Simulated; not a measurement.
# Ga_C in C (Fd-3m), charge +1, part 2 of 2

Aim: the structure, spin and electronic states of Ga_C in C (Fd-3m) with charge +1. The model is a cell of 128 host atoms with 1 C taken out and 1 Ga put in.

Plane-wave PAW DFT, PBEsol; relaxation and single points of a defect supercell at fixed charge in a uniform background.

So far: The starting structure; Relaxation, PBEsol.

### 3. Single point

Level of this step: plane-wave PAW DFT, PBEsol; single point of a charged defect supercell on the structure relaxed with PBEsol.

The relaxed structure is kept and the sampling changed to a 2×2×2 shifted mesh. This run also reports how far each state near the gap is spread, and the spin density at the nuclei.

The sampling is now a 2×2×2 shifted mesh.

qp1_M2.point/input.yaml reads:

```yaml
crystal:
  checkpoint: "../qp1_M2.relax.run"
  host: checkpoint
total_charge: 1
basis:
  ecutwfc: 420
  xc_grid: 2
hamiltonian:
  xc: pbesol
kpoints:
  mp_grid: { grid: [2, 2, 2], shift: [0.5, 0.5, 0.5] }
magnetization:
  spin_polarized: true
  initial_magnetization: 2
  spin_locking: { lock_magnetization: hard }
scf:
  occupations: { method: fermi_dirac, width: 0.01 }
  max_iter: 60
output:
  forces: true
  eigenvalues: true
  charged_corrections:
    epsilon: 5.87
    static_epsilon: 5.87
    defect_position: [0.5, 0.5, 0.5]
  eigenstates: { localisation: true }
  populations: true
  efg: {}
checkpoint:
  read: "../qp1_M2.relax.run"
  write: "../qp1_M2.point.run"
  compress: false
  write_wavefunctions: false
  write_every: 100000
```

Command:

```bash
dft run input.yaml --threads 8 --pin off --max-ram 22609MiB --backend cpu --events-out ev --progress --plain --runs-dir out
```

Numbers of over 12 decimals in the logs are rounded to 6 here.

Output:

```text
[...]
crystal.checkpoint: the structure is that of <dir>, a `relax` run, at its step 8: its result, under pbesol at a charge of 1 e; 128 atoms read, 0 with a starting moment; crystal.structure_sha256 for this input is
[...]
Crystal: 128 atoms, lattice volume = 718.125 Å³
Basis set: ecut = 420 eV, 14163 PW (Γ), exchange–correlation on 144×144×144 points (8 copies of the dense FFT grid, shifted against one another)
Bands: 389, of which v1, the nominal top of the filled ones, is band 260 counted from 1 (259 counted from 0)
Symmetry: 1 space group operations
[...]
k-points: 4 of 8 (time reversal used)
[...]
Starting moments: Σ|m| = 2 μB on 128 of 128 sites; this step starts from the density that it was given
[...]
SCF iter   9: F=-35075.148090 eV  HF=-35075.148090 eV  |F-HF|=1.53e-10  |Δ(HF+E_count)|=   5.54e-9  Δρ=2.72e-7 (↑2.17e-7 ↓2.72e-7)  dr2=6.55e-10  dr2_m=2.19e-10  M=2.000 μB ∫|m|=2.029 μB  ethr=1.25e-12  ⟨swp⟩=3.0  Hψ=6558  notcnv=0
SCF 1 converged in 9 iterations: F = -35075.148090 eV  dr2 = 6.55e-10
[...]
SCF converged after 9 iterations
Stability checked in part: among states of this total moment the steps that led to this state did not find it unstable. No probe was made; neither looks for a lower state of another moment (fixed_total_moment; see scf.lower_state_search)
Magnetization: 2.0000 μB (261.0000 up, 259.0000 down)
Absolute magnetization: 2.0291 μB (∫|ρ↑−ρ↓|, with the PAW one-centre terms)
[...]
Per-site moments (μB) at R_I (Å): [(0.00088868, 0.634229), (0.00226188, 0.634211), (0.000802204, 0.633737), [... 125 left out ...]
Free energy (F): -35075.148090 eV
[...]
Internal energy: -35075.148081 eV  (E = F + TS)
E sigma→0 (E₀):  -35075.148086 eV
Entropy (-TS):   -0.000009 eV (-0.000 meV/atom)
Fermi energy:    13.744279 (↑ 15.929428, ↓ 13.535582) eV
[...]
--- Forces (eV/Å), atoms counted from 1 ---
  atom   1  C      0.02072007     0.02115809     0.02136308
  atom   2  C     -0.01745462    -0.01815712    -0.01777840
  [... 51 atoms left out ...]
  atom  54  C      0.31489212     0.36298049     0.35930690
  atom  55  C     -0.01156658    -0.22193276    -0.12496448
  [... 5 atoms left out ...]
  atom  61  C     -0.00677757    -0.12631148    -0.22585512
  [... 16 atoms left out ...]
  atom  78  C      0.36686722     0.32401867     0.35888693
  atom  79  C     -0.22071627    -0.01288218    -0.12360557
  [... 4 atoms left out ...]
  atom  84  C      0.36632520     0.36267168     0.30073248
  atom  85  Ga    -0.61732064    -0.61604728    -0.58479791
  atom  86  C      0.74068418     0.75235511     0.72792987
  [... 4 atoms left out ...]
  atom  91  C     -0.22371907    -0.12759438    -0.00712627
  [... 23 atoms left out ...]
  atom 115  C     -0.12784880    -0.22181897    -0.00887627
  [... 13 atoms left out ...]
  max |Σ_I F_I| component: 3.15e-6 eV/Å
--- PAW observables at the nuclei: V_zz in 10²¹ V/m², potentials from the cell's mean, atoms counted from 1 ---
  [... 106 lines on atoms farther from the defect left out ...]
  atom  54  C  V_zz =    -1.743519   η = 0.1368   by run symmetry: allowed
            electrostatic potential = -420.331913 V   contact ρ = 859.307754 e/Å³   contact ρ_s (e/Å³): all electrons +0.052317, valence +0.230840
  atom  55  C  V_zz =    +0.166198   η = 0.2816   by run symmetry: allowed
[...]
atom  61  C  V_zz =    +0.167850   η = 0.2737   by run symmetry: allowed
[...]
atom  78  C  V_zz =    -1.747621   η = 0.1385   by run symmetry: allowed
[...]
atom  79  C  V_zz =    +0.165073   η = 0.2830   by run symmetry: allowed
[...]
atom  84  C  V_zz =    -1.727584   η = 0.1351   by run symmetry: allowed
[...]
atom  85  Ga V_zz =    -6.071973   η = 0.0291   by run symmetry: allowed
[...]
atom  86  C  V_zz =    -2.230937   η = 0.0042   by run symmetry: allowed
[...]
atom  91  C  V_zz =    +0.168186   η = 0.2740   by run symmetry: allowed
[...]
atom 115  C  V_zz =    +0.168498   η = 0.2821   by run symmetry: allowed
[...]
--- Charged-cell corrections in eV (Makov–Payne, q = +1.000 e, ε = 5.870) ---
[...]
E_corr1          = +0.395600  (monopole, q²α_M/2εL)
[...]
--- Band table (eV; the first three rows and the last of 8) ---
[...]
[... further k-points left out ...]
--- Löwdin populations: 128 sites ---
  site symbol       q [e]    m [muB]
     0      C      3.9818     0.0011
     1      C      3.9808     0.0037
  [... 51 atoms left out ...]
    53      C      4.1695     0.2103
    54      C      3.9688     0.0180
  [... 5 atoms left out ...]
    60      C      3.9688     0.0180
  [... 16 atoms left out ...]
    77      C      4.1697     0.2098
    78      C      3.9688     0.0180
  [... 4 atoms left out ...]
    83      C      4.1688     0.2118
    84     Ga     12.2618     0.1582
    85      C      4.1985     0.1495
  [... 4 atoms left out ...]
    90      C      3.9688     0.0179
  [... 23 atoms left out ...]
   114      C      3.9688     0.0179
  [... 13 atoms left out ...]
  spilling = 0.003215 (of n_electrons = 520.000000)
```

Elapsed: 2.8 min, on 8 threads of Arm Neoverse V2, shared host; peak memory 9.4 GiB.

Reading the cycles: dr2 is the Hartree energy of the density residual (eV), the measure of convergence; HF is the Harris–Foulkes estimate of the energy, which meets the free energy F at convergence.

Under PBEsol at a 2×2×2 shifted mesh the largest force component on this structure is 0.75 eV/Å, so it isn't at rest in these settings.

From eigenstates.tsv, first k-point; energies on the run's zero. The participation number counts the atoms that a state is spread over, of 128; bands count from 0.

| spin | band | energy (eV) | occupation | participation | largest share on | share |
| --- | --- | --- | --- | --- | --- | --- |
| down | 253 | 12.320 | 1.00 | 108.0 | C28 | 0.02 |
| down | 254 | 12.321 | 1.00 | 107.9 | C16 | 0.02 |
| down | 255 | 12.663 | 1.00 | 88.4 | C86 | 0.05 |
| down | 256 | 13.095 | 1.00 | 77.3 | C78 | 0.06 |
| down | 257 | 13.096 | 1.00 | 77.5 | C84 | 0.06 |
| down | 258 | 13.449 | 1.00 | 16.0 | C86 | 0.20 |
| down | 259 | 14.084 | 0.00 | 19.6 | C78 | 0.14 |
| down | 260 | 14.087 | 0.00 | 19.5 | C84 | 0.17 |
| down | 261 | 18.185 | 0.00 | 115.7 | C77 | 0.01 |
| down | 262 | 18.186 | 0.00 | 115.7 | C83 | 0.02 |
| down | 263 | 18.231 | 0.00 | 118.7 | C43 | 0.02 |
| up | 255 | 12.604 | 1.00 | 73.4 | C86 | 0.07 |
| up | 256 | 12.992 | 1.00 | 59.0 | C78 | 0.07 |
| up | 257 | 12.993 | 1.00 | 59.1 | C84 | 0.09 |
| up | 258 | 13.253 | 1.00 | 22.8 | C86 | 0.16 |
| up | 259 | 13.855 | 1.00 | 30.2 | C78 | 0.11 |
| up | 260 | 13.856 | 1.00 | 30.2 | C84 | 0.13 |
| up | 261 | 18.168 | 0.00 | 115.6 | C77 | 0.02 |
| up | 262 | 18.168 | 0.00 | 115.6 | C83 | 0.02 |
| up | 263 | 18.209 | 0.00 | 119.0 | C128 | 0.02 |
| up | 264 | 18.240 | 0.00 | 119.5 | C88 | 0.01 |
| up | 265 | 18.241 | 0.00 | 119.5 | C94 | 0.01 |

Under PBEsol at the first k-point of a 2×2×2 shifted mesh, the highest filled state is spin up, spread over 30 of 128 atoms, and the lowest empty one, 0.23 eV above it, is spin down, spread over 20 of 128 atoms.

Valence electrons by atom (Löwdin), nearest atoms first, with the excess over far atoms of the same element, which can also hold differences between inequivalent host sites (the log counts sites from 0):

| atom | distance from the centre (Å) | electrons | excess |
| --- | --- | --- | --- |
| Ga85 | 0.03 | 12.262 | - |
| C86 | 1.79 | 4.199 | 0.218 |
| C54 | 1.80 | 4.170 | 0.189 |
| C84 | 1.80 | 4.169 | 0.188 |
| C78 | 1.80 | 4.170 | 0.189 |
| C61 | 2.54 | 3.969 | -0.012 |
| C91 | 2.54 | 3.969 | -0.012 |
| C55 | 2.55 | 3.969 | -0.012 |

The largest moments in the atoms' spheres: C84 0.10, C54 0.10, C78 0.10, C86 0.07, Ga85 0.06, C90 0.02 μB.

Isotropic hyperfine couplings from the contact spin densities (Fermi contact term with core polarisation, no dipolar part), the largest:

| atom | isotope | distance from the centre (Å) | contact spin density (e/Å³) | A (MHz) |
| --- | --- | --- | --- | --- |
| Ga85 | 69Ga | 0.03 | -0.745 | -59.4 |
| C84 | 13C | 1.80 | 0.0532 | 4.4 |
| C54 | 13C | 1.80 | 0.0523 | 4.4 |
| C78 | 13C | 1.80 | 0.0522 | 4.3 |
| C82 | 13C | 3.91 | 0.0445 | 3.7 |
| C22 | 13C | 3.91 | 0.0439 | 3.7 |
| C70 | 13C | 3.91 | 0.0437 | 3.6 |
| C90 | 13C | 3.90 | 0.0415 | 3.5 |
| C114 | 13C | 3.90 | 0.0414 | 3.5 |
| C24 | 13C | 3.90 | 0.0410 | 3.4 |

From the caveats of place-levels on the PBEsol run of this state at a 2×2×2 shifted mesh, each cut to its opening words:

- charge +1 (2 μB): it parts from the run at its places by a charge that spreads by about 1.5 Å along one vector (1.4 Å or more is wide), by its potential at epsilon 5.87, taken [...]
- charge +1 (2 μB): its moments are held at its close (magnetization.spin_locking), by a field of 0.112 eV a Bohr magneton, and its energy and levels are of the state that this [...]

### 4. What came out

* charge: +1
* total moment: 2.00 μB, locked in the input
* energy over the lowest state of this charge, uncorrected: 0.03 eV
* energy gained in the first finished relaxation of this state as set up: 15.65 eV, from the randomly displaced start
* largest displacement from the ideal sites: 0.26 Å
* neighbours of Ga85: C 1.76, C 1.81, C 1.81, C 1.81, C 2.55, C 2.55, C 2.55, C 2.55, C 2.55, C 2.55, C 2.55, C 2.55, C 2.55, C 2.58 Å
* move of Ga85 off its site: 0.03 Å
* highest filled state at the first k-point: spin up, spread over 30 of 128 atoms
* lowest empty state at the first k-point: 0.23 eV above it, spin down, spread over 20 of 128 atoms

In words: At charge +1 the cell relaxes by 15.65 eV from its start (a figure that depends in part on that start) in its first finished relaxation; after the last one (PBEsol) atoms stand up to 0.26 Å from the ideal sites; at the first k-point the highest filled state is spread over 30 of 128 atoms and the lowest empty one lies 0.23 eV above it. place-levels (PBEsol) holds charge +1 at 0 μB (lowest) and 2 μB (0.05 eV over the lowest), and puts (+1/0) at -0.04 eV (with band filling) above the valence top, with a gap of 4.02 eV. Another run of this charge, with another spin or start, lies 0.03 eV lower under PBEsol at a 2×2×2 shifted mesh, a margin that sampling or further relaxation can turn. The energy fell by 15.653 eV from the randomly displaced start; against the sites as typed, C54 ends farthest off, by 0.26 Å, once the mean shift is taken out. Under PBEsol the spin or a carrier reads as spread out; as far as it is, those hyperfine couplings shrink as the cell grows and aren't those of a centre alone. What this leaves open: PBEsol makes the gap too small and tends to spread out bound carriers; force components of up to 0.75 eV/Å remain in a run at the final settings.

[Logs are printed without paths, hosts, clocks, repeated set-up lines and the standing remarks that a program may print on its own settings, such as how far it seeks lower states.]

[Hosts, paths, dates, database ids (printed as entryN), source tags and the programs' standing remarks are cut or masked in the printed files.]

[A defect's name tells the site on which it was built; relaxed atoms can leave that site.]

[For some hosts the program warned that the k-mesh of the response run may be too coarse for force constants and the static dielectric constant; such warnings are not shown here.]
